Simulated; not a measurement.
# Collinear magnetic orders of KFeO2, part 2 of 2

Aim: find out whether KFeO2 carries moments, and which collinear order costs least.

Plane-wave spin-polarised DFT; first run at PBEsol; each input names its own settings.

So far, largest site moment (μB): step 2 (order 1, typed as ferro ++) 3.46; step 3 (order 2, typed as antiferro +−) 3.39.

In doubt: couplings from runs with rigid moments are approximate, which bears on exchange couplings and what follows from them.

## 4. Start 3: antiferro q=(0,1/2,0) +−+−

Level of this step: PBEsol plane-wave spin-polarised DFT, collinear, default PAW files, self-consistent single point.

Wavevectors q are in fractions of the reciprocal vectors of the first cell as typed.

This order needs a doubled cell of 16 atoms.

The input, input.yaml:

```yaml
crystal:
  lattice:
    - [6.4005997694, -1.5856345789, 0.0]
    - [12.8011995388, 3.1712691578, 0.0]
    - [-5.0818278222, 0.0, 6.4870742707]
  atoms:
    - { symbol: K, position: [0.16768155, 0.083840775, 0.68648942] }
    - { symbol: K, position: [0.16768155, 0.583840775, 0.68648942] }
    - { symbol: K, position: [0.83231845, 0.416159225, 0.31351058] }
    - { symbol: K, position: [0.83231845, 0.916159225, 0.31351058] }
    - { symbol: Fe, position: [0.02361265, 0.011806325, 0.18213142], spin: 4.0 }
    - { symbol: Fe, position: [0.02361265, 0.511806325, 0.18213142], spin: -4.0 }
    - { symbol: Fe, position: [0.97638735, 0.488193675, 0.81786858], spin: 4.0 }
    - { symbol: Fe, position: [0.97638735, 0.988193675, 0.81786858], spin: -4.0 }
    - { symbol: O, position: [0.13081409, 0.065407045, 0.09637723] }
    - { symbol: O, position: [0.13081409, 0.565407045, 0.09637723] }
    - { symbol: O, position: [0.46322241, 0.231611205, 0.67566233] }
    - { symbol: O, position: [0.46322241, 0.731611205, 0.67566233] }
    - { symbol: O, position: [0.53677759, 0.268388795, 0.32433767] }
    - { symbol: O, position: [0.53677759, 0.768388795, 0.32433767] }
    - { symbol: O, position: [0.86918591, 0.434592955, 0.90362277] }
    - { symbol: O, position: [0.86918591, 0.934592955, 0.90362277] }
magnetization:
  spin_polarized: true
kpoints:
  mp_grid: { grid: [10, 5, 6] }
hamiltonian:
  xc: pbesol
scf:
  occupations: { method: fermi_dirac, width: 0.1 }
  lower_state_search: "off"
checkpoint:
  write: ground.run
  compress: false
  write_wavefunctions: false
  write_every: 100000
```

Launch:

```sh
$ dft run input.yaml --threads 4 --pin off --max-ram 8192MiB --backend cpu --events-out ev --progress --plain --runs-dir out
```

Numbers of over 12 decimals in the logs are rounded to 6 here.

What it wrote:

```text
Error: lattice basis is severely non-reduced: shortest translation is 6.3425 Å, but the {-1,0,1}³ search on the as-given basis sees 6.5941 Å — symmetry detection works on the as-given basis, and so does FFT-grid sizing under basis.fft_grid_basis: typed, and both would misbehave. In the place of this lattice type its Niggli-reduced vectors on the same Cartesian axes, the atoms on those, and anew each key that counts a [...]
```

It took 0.02 s on 4 threads of Arm Neoverse V2, shared host; peak memory 0.041 GiB.

The program refused the input before any cycle.

The program's message: “Error: lattice basis is severely non-reduced: shortest translation is 6.3425 Å, but the {-1,0,1}³ search on the as-given basis sees 6.5941 Å — symmetry detection works on the as-given basis, and so do …”

## 5. Run 4 (antiferro q=(1/2,1/2,0) +−−+)

A self-consistent run from these starting moments shows which magnetic state they lead to.

This order needs a doubled cell of 16 atoms.

The input, input.yaml:

```yaml
crystal:
  lattice:
    - [12.8011995388, -3.1712691578, 0.0]
    - [12.8011995388, 0.0, 0.0]
    - [-5.0818278222, 0.0, 6.4870742707]
  atoms:
    - { symbol: K, position: [0.0, 0.16768155, 0.68648942] }
    - { symbol: K, position: [0.5, 0.16768155, 0.68648942] }
    - { symbol: K, position: [0.0, 0.83231845, 0.31351058] }
    - { symbol: K, position: [0.5, 0.83231845, 0.31351058] }
    - { symbol: Fe, position: [0.0, 0.02361265, 0.18213142], spin: 4.0 }
    - { symbol: Fe, position: [0.5, 0.02361265, 0.18213142], spin: -4.0 }
    - { symbol: Fe, position: [0.0, 0.97638735, 0.81786858], spin: -4.0 }
    - { symbol: Fe, position: [0.5, 0.97638735, 0.81786858], spin: 4.0 }
    - { symbol: O, position: [0.0, 0.13081409, 0.09637723] }
    - { symbol: O, position: [0.5, 0.13081409, 0.09637723] }
    - { symbol: O, position: [0.0, 0.46322241, 0.67566233] }
    - { symbol: O, position: [0.5, 0.46322241, 0.67566233] }
    - { symbol: O, position: [0.0, 0.53677759, 0.32433767] }
    - { symbol: O, position: [0.5, 0.53677759, 0.32433767] }
    - { symbol: O, position: [0.0, 0.86918591, 0.90362277] }
    - { symbol: O, position: [0.5, 0.86918591, 0.90362277] }
magnetization:
  spin_polarized: true
kpoints:
  mp_grid: { grid: [5, 10, 6] }
hamiltonian:
  xc: pbesol
scf:
  occupations: { method: fermi_dirac, width: 0.1 }
  lower_state_search: "off"
checkpoint:
  write: ground.run
  compress: false
  write_wavefunctions: false
  write_every: 100000
```

What it wrote:

```text
[...]
Crystal: 16 atoms, lattice volume = 263.350 Å³
Basis set: ecut = 420 eV, 5163 PW (Γ), FFT grids on a1−a2, a2+a3, a3
Bands: 99, of which v1, the nominal top of the filled ones, is band 74 counted from 1 (73 counted from 0)
Symmetry: 4 space group operations
[...]
k-points: 96 of 300
[...]
Starting moments: Σ|m| = 16 μB on 4 of 16 sites
[...]
Free energy (F): -28347.189221 eV
[...]
Internal energy: -28347.149395 eV  (E = F + TS)
E sigma→0 (E₀):  -28347.169308 eV
Entropy (-TS):   -0.039826 eV (-2.489 meV/atom)
Fermi energy:    6.715058 eV
[...]
[key lines of the parts left out:]
SCF converged after 16 iterations
Magnetization: 0.0000 μB (74.0000 up, 74.0000 down)
```

It took 56 s on 4 threads; peak memory 2.8 GiB; 3.7 min of CPU time.

The run ends antiferromagnetic, with moments up to 3.39 μB, 51.6 meV an atom below the first run in free energy.

## 6. Ranking

Lowest of the starts tried; no proof of the ground state. Ranking, by row:

```
                 typed order        final state  order kept  energy over the lowest (meV an atom)  energy (meV a magnetic atom)  largest moment (μB)  net moment (μB a cell)  atoms
                antiferro +-  antiferromagnetic         yes                                     0                             0                3.385                       0      8
antiferro q=(1/2,1/2,0) +--+  antiferromagnetic         yes                                 0.132                         0.529                3.385                       0     16
                    ferro ++      ferromagnetic         yes                                 51.69                         206.8                3.459                   9.733      8
```

## 7. Do the couplings give these energies?

Couplings from a run on the lowest state (rigid moments), the nearest shells, then any above a tenth of the largest J:

```
 pair  distance (Å)  mean J (meV)  range within the shell (meV)
Fe–Fe          2.67          -108                             0
Fe–Fe          3.17         -92.2                             0
Fe–Fe          4.15         0.912                             0
Fe–Fe          5.11       -0.0566                             0
Fe–Fe          5.63        -0.496                             0
Fe–Fe          5.89      -0.00388                             0
Fe–Fe          6.34          4.35                             0
Fe–Fe          6.46       -0.0729                             0
```

With E = −Σ J e·e over ordered pairs, summed pair by pair out to 11.88 Å, the orders cost (meV a magnetic atom):

```
                 typed order  self-consistent  from the couplings
                antiferro +-              0.0                 0.0
antiferro q=(1/2,1/2,0) +--+              0.5                 0.7
                    ferro ++            206.8               214.9
```

## 8. Results

```yaml
lowest_state_found: antiferromagnetic (typed antiferro +−)
largest_site_moment_in_that_state: 3.39 μB
net_moment_a_cell_in_that_state: 0 μB
next_state: antiferromagnetic, 0.529 meV a magnetic atom higher
```

In words: Of the runs that finished, the antiferromagnetic state from the start «antiferro +−» lies lowest, with moments up to 3.39 μB, 0.53 meV a magnetic atom below the next, another antiferromagnetic state. The two lowest states lie so close that the mesh, the functional or spin–orbit coupling could swap them. The moments on Fe change by no more than 3 % between the orders, so they keep their size. A coupling run on the lowest state with moments reads a negative rotation (-742 meV a cell at q = (0.00, -0.50, 0.00) of its cell, a point of a coarse mesh), so another order, collinear or not, may lie lower; for orders in the ranking the self-consistent energies outweigh this reading. The couplings rank the orders as the self-consistent runs do; the largest miss is 8.13 meV, on an order at 207 meV. Not in the ranking, since the run did not finish: «antiferro q=(0,1/2,0) +−+−».

Caveats: Only free energies at a smearing of 0.1 eV are compared; with states at the Fermi level the differences shift at zero width. Only 3 distinct end states were reached, which is no proof of the ground state: further patterns and wavevectors are not in the ranking. The cell is a computed entry of a database, at its computed volume; whether it is the phase that this substance takes at low temperature was not checked, so the results belong to this structure alone. The program's own search for lower states was off in the run that this rests on.

[Logs and program files are shortened in this print: banners, set-up blocks, solver, clock and traceback lines can be left out without a mark of their own.]

[Logs are printed without paths, hosts, clocks, repeated set-up lines and the standing remarks that a program may print on its own settings, such as how far it seeks lower states.]

[Hosts, paths, dates, database ids (printed as entryN), source tags and the programs' standing remarks are cut or masked in the printed files.]

[Where a cell is said to come from a database of computed structures, the database is the Materials Project.]
